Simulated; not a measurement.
## The vacancy V_Si in Si (Fd-3m) at charge +2

Wanted: the geometry of V_Si at charge +2 in Si (Fd-3m), and the states that it brings. We take a cell of 54 host atoms with 1 Si taken out.

Method: plane-wave PAW DFT, PBEsol; relaxation and single points of a defect supercell at fixed charge in a uniform background.

**1. Starting point**

The cell holds 53 atoms: 53 Si. Cell: a = 11.527 Å, b = 11.527 Å, c = 11.527 Å, α = 60.0°, β = 60.0°, γ = 60.0°. It derives from Si (space group Fd-3m). Nearest the centre at fractional (0.500, 0.500, 0.500): Si25 at 2.35 Å, Si21 at 2.35 Å, Si9 at 2.35 Å, Si27 at 2.35 Å, Si39 at 3.84 Å, Si45 at 3.84 Å, Si33 at 3.84 Å, Si31 at 3.84 Å. The cell carries charge +2.

Coordinates:

```xyz
53
Lattice="0.0000 8.1506 8.1506 8.1506 0.0000 8.1506 8.1506 8.1506 0.0000" Properties=species:S:1:pos:R:3 pbc="T T T"
Si    4.0753    4.0753    4.0753
Si    2.7169    2.7169    2.7169
Si    6.7922    6.7922    4.0753
Si    5.4337    5.4337    2.7169
Si    9.5090    9.5090    4.0753
Si    8.1506    8.1506    2.7169
Si    6.7922    4.0753    6.7922
Si    5.4337    2.7169    5.4337
Si    9.5090    6.7922    6.7922
Si    8.1506    5.4337    5.4337
Si   12.2259    9.5090    6.7922
Si   10.8674    8.1506    5.4337
Si    9.5090    4.0753    9.5090
Si    8.1506    2.7169    8.1506
Si   12.2259    6.7922    9.5090
Si   10.8674    5.4337    8.1506
Si   14.9427    9.5090    9.5090
Si   13.5843    8.1506    8.1506
Si    4.0753    6.7922    6.7922
Si    2.7169    5.4337    5.4337
Si    6.7922    9.5090    6.7922
Si    5.4337    8.1506    5.4337
Si    9.5090   12.2259    6.7922
Si    8.1506   10.8674    5.4337
Si    6.7922    6.7922    9.5090
Si    5.4337    5.4337    8.1506
Si    9.5090    9.5090    9.5090
Si   12.2259   12.2259    9.5090
Si   10.8674   10.8674    8.1506
Si    9.5090    6.7922   12.2259
Si    8.1506    5.4337   10.8674
Si   12.2259    9.5090   12.2259
Si   10.8674    8.1506   10.8674
Si   14.9427   12.2259   12.2259
Si   13.5843   10.8674   10.8674
Si    4.0753    9.5090    9.5090
Si    2.7169    8.1506    8.1506
Si    6.7922   12.2259    9.5090
Si    5.4337   10.8674    8.1506
Si    9.5090   14.9427    9.5090
Si    8.1506   13.5843    8.1506
Si    6.7922    9.5090   12.2259
Si    5.4337    8.1506   10.8674
Si    9.5090   12.2259   12.2259
Si    8.1506   10.8674   10.8674
Si   12.2259   14.9427   12.2259
Si   10.8674   13.5843   10.8674
Si    9.5090    9.5090   14.9427
Si    8.1506    8.1506   13.5843
Si   12.2259   12.2259   14.9427
Si   10.8674   10.8674   13.5843
Si   14.9427   14.9427   14.9427
Si   13.5843   13.5843   13.5843
```

The host's dielectric constants go in as inputs: 13.29 for the electrons alone, 13.29 with the ions, computed on the host (DFPT, PBEsol).

The cell's shortest repeat is 11.5 Å.

**2. Relaxation, PBEsol**

Each atom starts 0.05 Å or so off its site in a random direction: a symmetric start keeps its symmetry, and would miss off-centre moves and Jahn–Teller distortions. Forces are taken at the zone centre alone. The cell holds 2 electrons fewer than the neutral one, with a uniform background that keeps it neutral on the whole.

The input, qp2.relax/input.yaml:

```yaml
crystal:
  lattice:
    - [0.0, 2.71686156, 2.71686156]
    - [2.71686156, 0.0, 2.71686156]
    - [2.71686156, 2.71686156, 0.0]
  atoms:
    - { symbol: Si, position: [0.75, 0.75, 0.75] }
    - { symbol: Si, position: [0.5, 0.5, 0.5] }
  supercell: [3, 3, 3]
  defects: [{ vacancy: 27 }]
total_charge: 2
basis:
  ecutwfc: 420
  xc_grid: 2
hamiltonian:
  xc: pbesol
kpoints:
  mp_grid: { grid: [1, 1, 1] }
scf:
  occupations: { method: fixed }
  max_iter: 60
output:
  forces: true
  charged_corrections: { epsilon: 13.29, static_epsilon: 13.29 }
relax:
  f_tol: 0.02
  max_steps: 80
  random_displacement: { amplitude: 0.05, seed: 6600 }
checkpoint:
  write: "../qp2.relax.run"
  compress: false
  write_wavefunctions: true
  write_every: 100000
```

Started as:

```
$ dft run input.yaml --threads 4 --pin off --max-ram 6594MiB --backend cpu --events-out ev --progress --plain --runs-dir out
```

Numbers of over 12 decimals in the logs are rounded to 6 here.

Log:

```text
[... repeated set-up lines and file paths are left out, and long positions are rounded to six places ...]
Engine: dft, aarch64-unknown-linux-gnu
Pseudopotentials: kind: paw
Pseudopotential: Si, paw, valence charge 4, recommended cutoff 420 eV (normal), Si.paw
Functional definition: PBEsol
  exchange = pbesol_x
  correlation = pbesol_c
Crystal: 53 atoms, lattice volume = 1082.920 Å³
Basis set: ecut = 420 eV, 21187 PW (Γ), exchange–correlation on 160×160×160 points (8 copies of the dense FFT grid, shifted against one another)
Bands: 158, of which v1, the nominal top of the filled ones, is band 105 counted from 1 (104 counted from 0)
Symmetry: 1 space group operations
k-points: 1
Non-local potential: Si, projectors of the file, l = 0: 2, l = 1: 2, l = 2: 2
PAW form: soft (Blöchl's): semilocal exchange-correlation on the pseudo side does not see the compensation charge
PAW frozen core: Si, regenerated for the run's functional, and the local potential with it (the file was generated under x = pbe(κ = 0.804, μ = 0.219515), c = pbe(β = 0.066725))
PAW one-centre angular grid: Si, 110 points (default); XC on 64 Gauss nodes
Initial density: superposition of atomic densities (neutral atoms scaled as one to the charged cell's electrons: chi_scale 0, normalization atom), corrected by the library's trained network
Initial wavefunctions: pseudopotential atomic-orbital guess
Functional: x = pbesol(κ = 0.804, μ = 0.123457), c = pbesol(β = 0.046)
SCF iter   1: F=—  HF=-32932.774862 eV  |F-HF|=—  |Δ(HF+E_count)|=         —  Δρ=7.37e-3  dr2=3.57e0  ethr=1.77e-3  ⟨swp⟩=5.0  Hψ=558  notcnv=0  defer=48
preconditioner: auto → Resta (q_TF=auto, 2.076 Å⁻¹)  ε∞=6.1  [insulator: Δε(μ)=0.777 eV  Ē_g=7.208 eV  n_scr=168 (ndim 8)  ℏωp=16.4 eV  f_vac=0.000  ε∞_Penn≈6.1]
SCF iter   2: F=—  HF=-32932.150497 eV  |F-HF|=—  |Δ(HF+E_count)|=   6.24e-1  Δρ=3.26e-3  dr2=4.29e-1  ethr=1.70e-3  ⟨swp⟩=2.0  Hψ=175  notcnv=0  defer=47
SCF iter   3: F=—  HF=-32932.053341 eV  |F-HF|=—  |Δ(HF+E_count)|=   9.72e-2  Δρ=1.16e-3  dr2=2.81e-2  ethr=2.04e-4  ⟨swp⟩=2.0  Hψ=183  notcnv=0  defer=51
SCF iter   4: F=—  HF=-32932.049438 eV  |F-HF|=—  |Δ(HF+E_count)|=   3.90e-3  Δρ=3.27e-4  dr2=6.62e-3  ethr=1.34e-5  ⟨swp⟩=3.0  Hψ=197  notcnv=0  defer=51
SCF iter   5: F=—  HF=-32932.049746 eV  |F-HF|=—  |Δ(HF+E_count)|=   3.08e-4  Δρ=1.76e-4  dr2=1.37e-3  ethr=3.15e-6  ⟨swp⟩=2.0  Hψ=201  notcnv=0  defer=51
SCF iter   6: F=—  HF=-32932.049608 eV  |F-HF|=—  |Δ(HF+E_count)|=   1.38e-4  Δρ=3.46e-5  dr2=3.73e-5  ethr=6.53e-7  ⟨swp⟩=3.0  Hψ=202  notcnv=0  defer=51
SCF iter   7: F=-32932.049605 eV  HF=-32932.049606 eV  |F-HF|=1.30e-6  |Δ(HF+E_count)|=   1.05e-6  Δρ=7.56e-6  dr2=2.27e-6  ethr=4.76e-9  ⟨swp⟩=4.0  Hψ=442  notcnv=0
SCF 1 converged in 7 iterations: F = -32932.049605 eV  dr2 = 2.27e-6
  greatest PAW one-centre occupation: 0.645 electrons in one spin orbital (limit 2), on the Si atom at site 24 (counted from 0), in its partial waves of l = 0
relax step   1: F+E_penalty+E_count = -32932.04960519 eV  Δ(F+E_penalty+E_count) = +0.000e0 eV  max|allowed force component| = 1.512e0 eV/Å  Δτ_max = 0.0000 Å  (7 SCF iters, dr2 threshold 1.00e-5 eV, accepted)
[... the SCF cycles and remarks between the steps are left out from here to the last step ...]
relax step   2: F+E_penalty+E_count = -32933.26519535 eV  Δ(F+E_penalty+E_count) = -1.216e0 eV  max|allowed force component| = 3.547e-1 eV/Å  Δτ_max = 0.1598 Å  (5 SCF iters, dr2 threshold 1.00e-4 eV, accepted)
relax step   3: F+E_penalty+E_count = -32933.41906290 eV  Δ(F+E_penalty+E_count) = -1.539e-1 eV  max|allowed force component| = 8.724e-2 eV/Å  Δτ_max = 0.1110 Å  (5 SCF iters, dr2 threshold 7.86e-6 eV, accepted)
relax step   4: F+E_penalty+E_count = -32933.42607078 eV  Δ(F+E_penalty+E_count) = -7.008e-3 eV  max|allowed force component| = 1.684e-2 eV/Å  Δτ_max = 0.0256 Å  (6 SCF iters, dr2 threshold 4.76e-7 eV, accepted)
iter 1 solved again at ethr=2.41e-11 eV; its pass at ethr=3.10e-3 eV (dr2=5.06e-8 eV) is discarded
SCF iter   1: F=—  HF=-32933.426109 eV  |F-HF|=—  |Δ(HF+E_count)|=         —  Δρ=1.36e-6  dr2=5.05e-8  ethr=2.41e-11  ⟨swp⟩=1.0  Hψ=373  notcnv=0  defer=44
SCF iter   2: F=-32933.426071 eV  HF=-32933.426071 eV  |F-HF|=4.38e-9  |Δ(HF+E_count)|=   3.85e-5  Δρ=8.81e-7  dr2=1.88e-8  ethr=2.40e-11  ⟨swp⟩=4.0  Hψ=431  notcnv=0
SCF 5 converged in 2 iterations: F = -32933.426071 eV  dr2 = 1.88e-8
relax step   5: F+E_penalty+E_count = -32933.42607080 eV  Δ(F+E_penalty+E_count) = -1.339e-8 eV  max|allowed force component| = 1.685e-2 eV/Å  Δτ_max = 0.0000 Å  (2 SCF iters, accepted)
NSCF: frozen V_eff on 1 k-points
the band table was solved once a step of the walk had ended and its energy, with any forces and stress, was formed, with the checks that follow a solve (954 applications of the Hamiltonian). They found nothing against the state; [...]
SCF converged after 2 iterations
Free energy (F): -32933.426071 eV
Harris-Foulkes:  -32933.426071 eV  (|F-HF|=4.38e-9)
Internal energy: -32933.426071 eV  (E = F + TS)
E sigma→0 (E₀):  -32933.426071 eV
Fermi energy:    5.798061 eV
--- Per-component energies (eV) ---
  E_band       = 209.965229
  E_kinetic    = 2141.679093
  E_local      = -1673.794661  (includes V_loc(G=0)·N_el)
  E_nonlocal   = 1368.394413
  E_hartree    = 482.013311
  E_xc         = -2875.647303
  E_vxc        = -2454.310510  (∫ρ·V_xc dr)
  E_paw        = -26449.148109  (= ΣΔE_a)
  E_vpaw       = -136.031057  (= ΣTr[D̂ρ^β])
  E_aug_tail   = 0.000302  (compensation charges beyond the density's cutoff)
  E_ewald      = -5928.595832
  E_core_change = 1.672715  (= ΣΔE_core)
  E_smearing   = -0.000000  (= −TS)
  E_closure    = 0.000000  (closes the sum)
  E_deformation_potential = 24.631532  (in the stress; not in F)
  Σ components = -32933.426071   (vs F -32933.426071, Δ=0.00e0)
--- Forces (eV/Å), atoms counted from 1 ---
  atom   1  Si     0.00033788    -0.00214858     0.00152105
  atom   2  Si    -0.00550941    -0.00043839    -0.00432141
  [... 6 atoms left out ...]
  atom   9  Si     0.00576977    -0.00629687    -0.00824584
  [... 2 atoms left out ...]
  atom  12  Si     0.00120280    -0.00693905    -0.00576681
  [... 8 atoms left out ...]
  atom  21  Si    -0.00523502     0.00935456    -0.00673369
  atom  22  Si     0.00154804    -0.00363689     0.00089005
  [... 2 atoms left out ...]
  atom  25  Si     0.00003946    -0.01092561     0.00465695
  atom  26  Si    -0.00565065    -0.00276982     0.00340223
  atom  27  Si     0.00016206    -0.00445935     0.01685036
  [... 1 atom left out ...]
  atom  29  Si     0.00385064     0.00473327    -0.00460958
  [... 1 atom left out ...]
  atom  31  Si    -0.00611218    -0.00159284     0.00814855
  [... 1 atom left out ...]
  atom  33  Si    -0.00093615     0.00871198     0.00291483
  [... 20 atoms left out ...]
  max |Σ_I F_I| component: 8.27e-6 eV/Å
--- Charged-cell corrections in eV (Makov–Payne, q = +2.000 e, ε = 13.290) ---
  F (periodic)     = -32933.426071  (uncorrected; the corrections below are reported, never added to it)
  E_corr1          = +0.609487  (monopole, q²α_M/2εL)
  F Makov-Payne    = -32932.816584  (F + E_corr1; no measured alignment; for a localised charge, not one spread in a band: unchecked)
  no potential alignment in this run, which stands beside a crystal: run the host's input off dft write-host-input, and read the two finished runs by dft place-levels (neither reads a slab, a wire or a sheet, whose cell leaves a vacuum)
--- Band table (eV) ---
  k-point 0: bands = ["-5.9116", "-4.6106", "-4.6101", "-4.6095", [... 150 left out ...] "9.9243", "9.9248", "10.3005", "10.3009"]
--- Relaxed structure (5 steps of the walk, 5 accepted, 0 SCFs on fresh bases) ---
  F+E_penalty+E_count = -32933.42607080 eV   max|allowed force component| = 1.685e-2 eV/Å
  atoms:
    - { symbol: Si, position: [0.249754, 0.250141, 0.250303] }
    - { symbol: Si, position: [0.166616, 0.167052, 0.167074] }
    [... 6 atoms left out ...]
    - { symbol: Si, position: [0.224696, 0.591915, 0.591953] }
    [... 2 atoms left out ...]
    - { symbol: Si, position: [0.168153, 0.498140, 0.836316] }
    [... 8 atoms left out ...]
    - { symbol: Si, position: [0.591476, 0.225208, 0.591867] }
    - { symbol: Si, position: [0.497623, 0.168342, 0.498187] }
    [... 2 atoms left out ...]
    - { symbol: Si, position: [0.591550, 0.591832, 0.225065] }
    - { symbol: Si, position: [0.497555, 0.497993, 0.168594] }
    - { symbol: Si, position: [0.591482, 0.591868, 0.592211] }
    [... 1 atom left out ...]
    - { symbol: Si, position: [0.497626, 0.498095, 0.836451] }
    [... 1 atom left out ...]
    - { symbol: Si, position: [0.497498, 0.836183, 0.168552] }
    [... 1 atom left out ...]
    - { symbol: Si, position: [0.497443, 0.836229, 0.498103] }
    [... 20 atoms left out ...]
```

Elapsed: 15 s, on 4 threads of Arm Neoverse V2, shared host; peak memory 0.94 GiB; 55 s of CPU time.

Relaxation path:

| step | energy less that of the first step (eV) | largest force component (eV/Å) |
| --- | --- | --- |
| 1 | 0.0000 | 1.5123 |
| 2 | -1.2156 | 0.3547 |
| 3 | -1.3695 | 0.0872 |
| 4 | -1.3765 | 0.0168 |
| 5 | -1.3765 | 0.0169 |

The atoms that moved most (Å, from the sites as typed, ahead of the random displacement, the mean shift of all atoms taken out):

| atom | dx | dy | dz | length |
| --- | --- | --- | --- | --- |
| Si27 | 0.138 | 0.139 | 0.136 | 0.238 |
| Si25 | -0.138 | -0.136 | 0.136 | 0.237 |
| Si9 | 0.136 | -0.136 | -0.136 | 0.236 |
| Si21 | -0.137 | 0.136 | -0.136 | 0.236 |
| Si39 | -0.005 | 0.004 | 0.037 | 0.037 |
| Si12 | 0.005 | 0.036 | -0.003 | 0.037 |
| Si26 | -0.005 | -0.004 | -0.036 | 0.037 |
| Si33 | 0.004 | -0.036 | 0.003 | 0.037 |

The largest force component ends at 0.0169 eV/Å, within the tolerance of 0.02 eV/Å. The energy fell by 1.38 eV, counted from the randomly displaced start.

The atoms nearest to the centre after the run:

| atom | distance (Å) |
| --- | --- |
| Si21 | 2.586 |
| Si25 | 2.588 |
| Si9 | 2.591 |
| Si27 | 2.593 |
| Si39 | 3.846 |
| Si26 | 3.846 |
| Si22 | 3.847 |
| Si43 | 3.847 |
| Si31 | 3.848 |
| Si10 | 3.849 |
| Si24 | 3.849 |
| Si45 | 3.849 |
| Si33 | 3.850 |
| Si12 | 3.851 |
| Si16 | 3.853 |
| Si29 | 3.854 |

(Part 1 of 2 ends here.)

[Logs are printed without paths, hosts, clocks, repeated set-up lines and the standing remarks that a program may print on its own settings, such as how far it seeks lower states.]

[Hosts, paths, dates, database ids (printed as entryN), source tags and the programs' standing remarks are cut or masked in the printed files.]

[A defect's name tells the site on which it was built; relaxed atoms can leave that site.]

[For some hosts the program warned that the k-mesh of the response run may be too coarse for force constants and the static dielectric constant; such warnings are not shown here.]
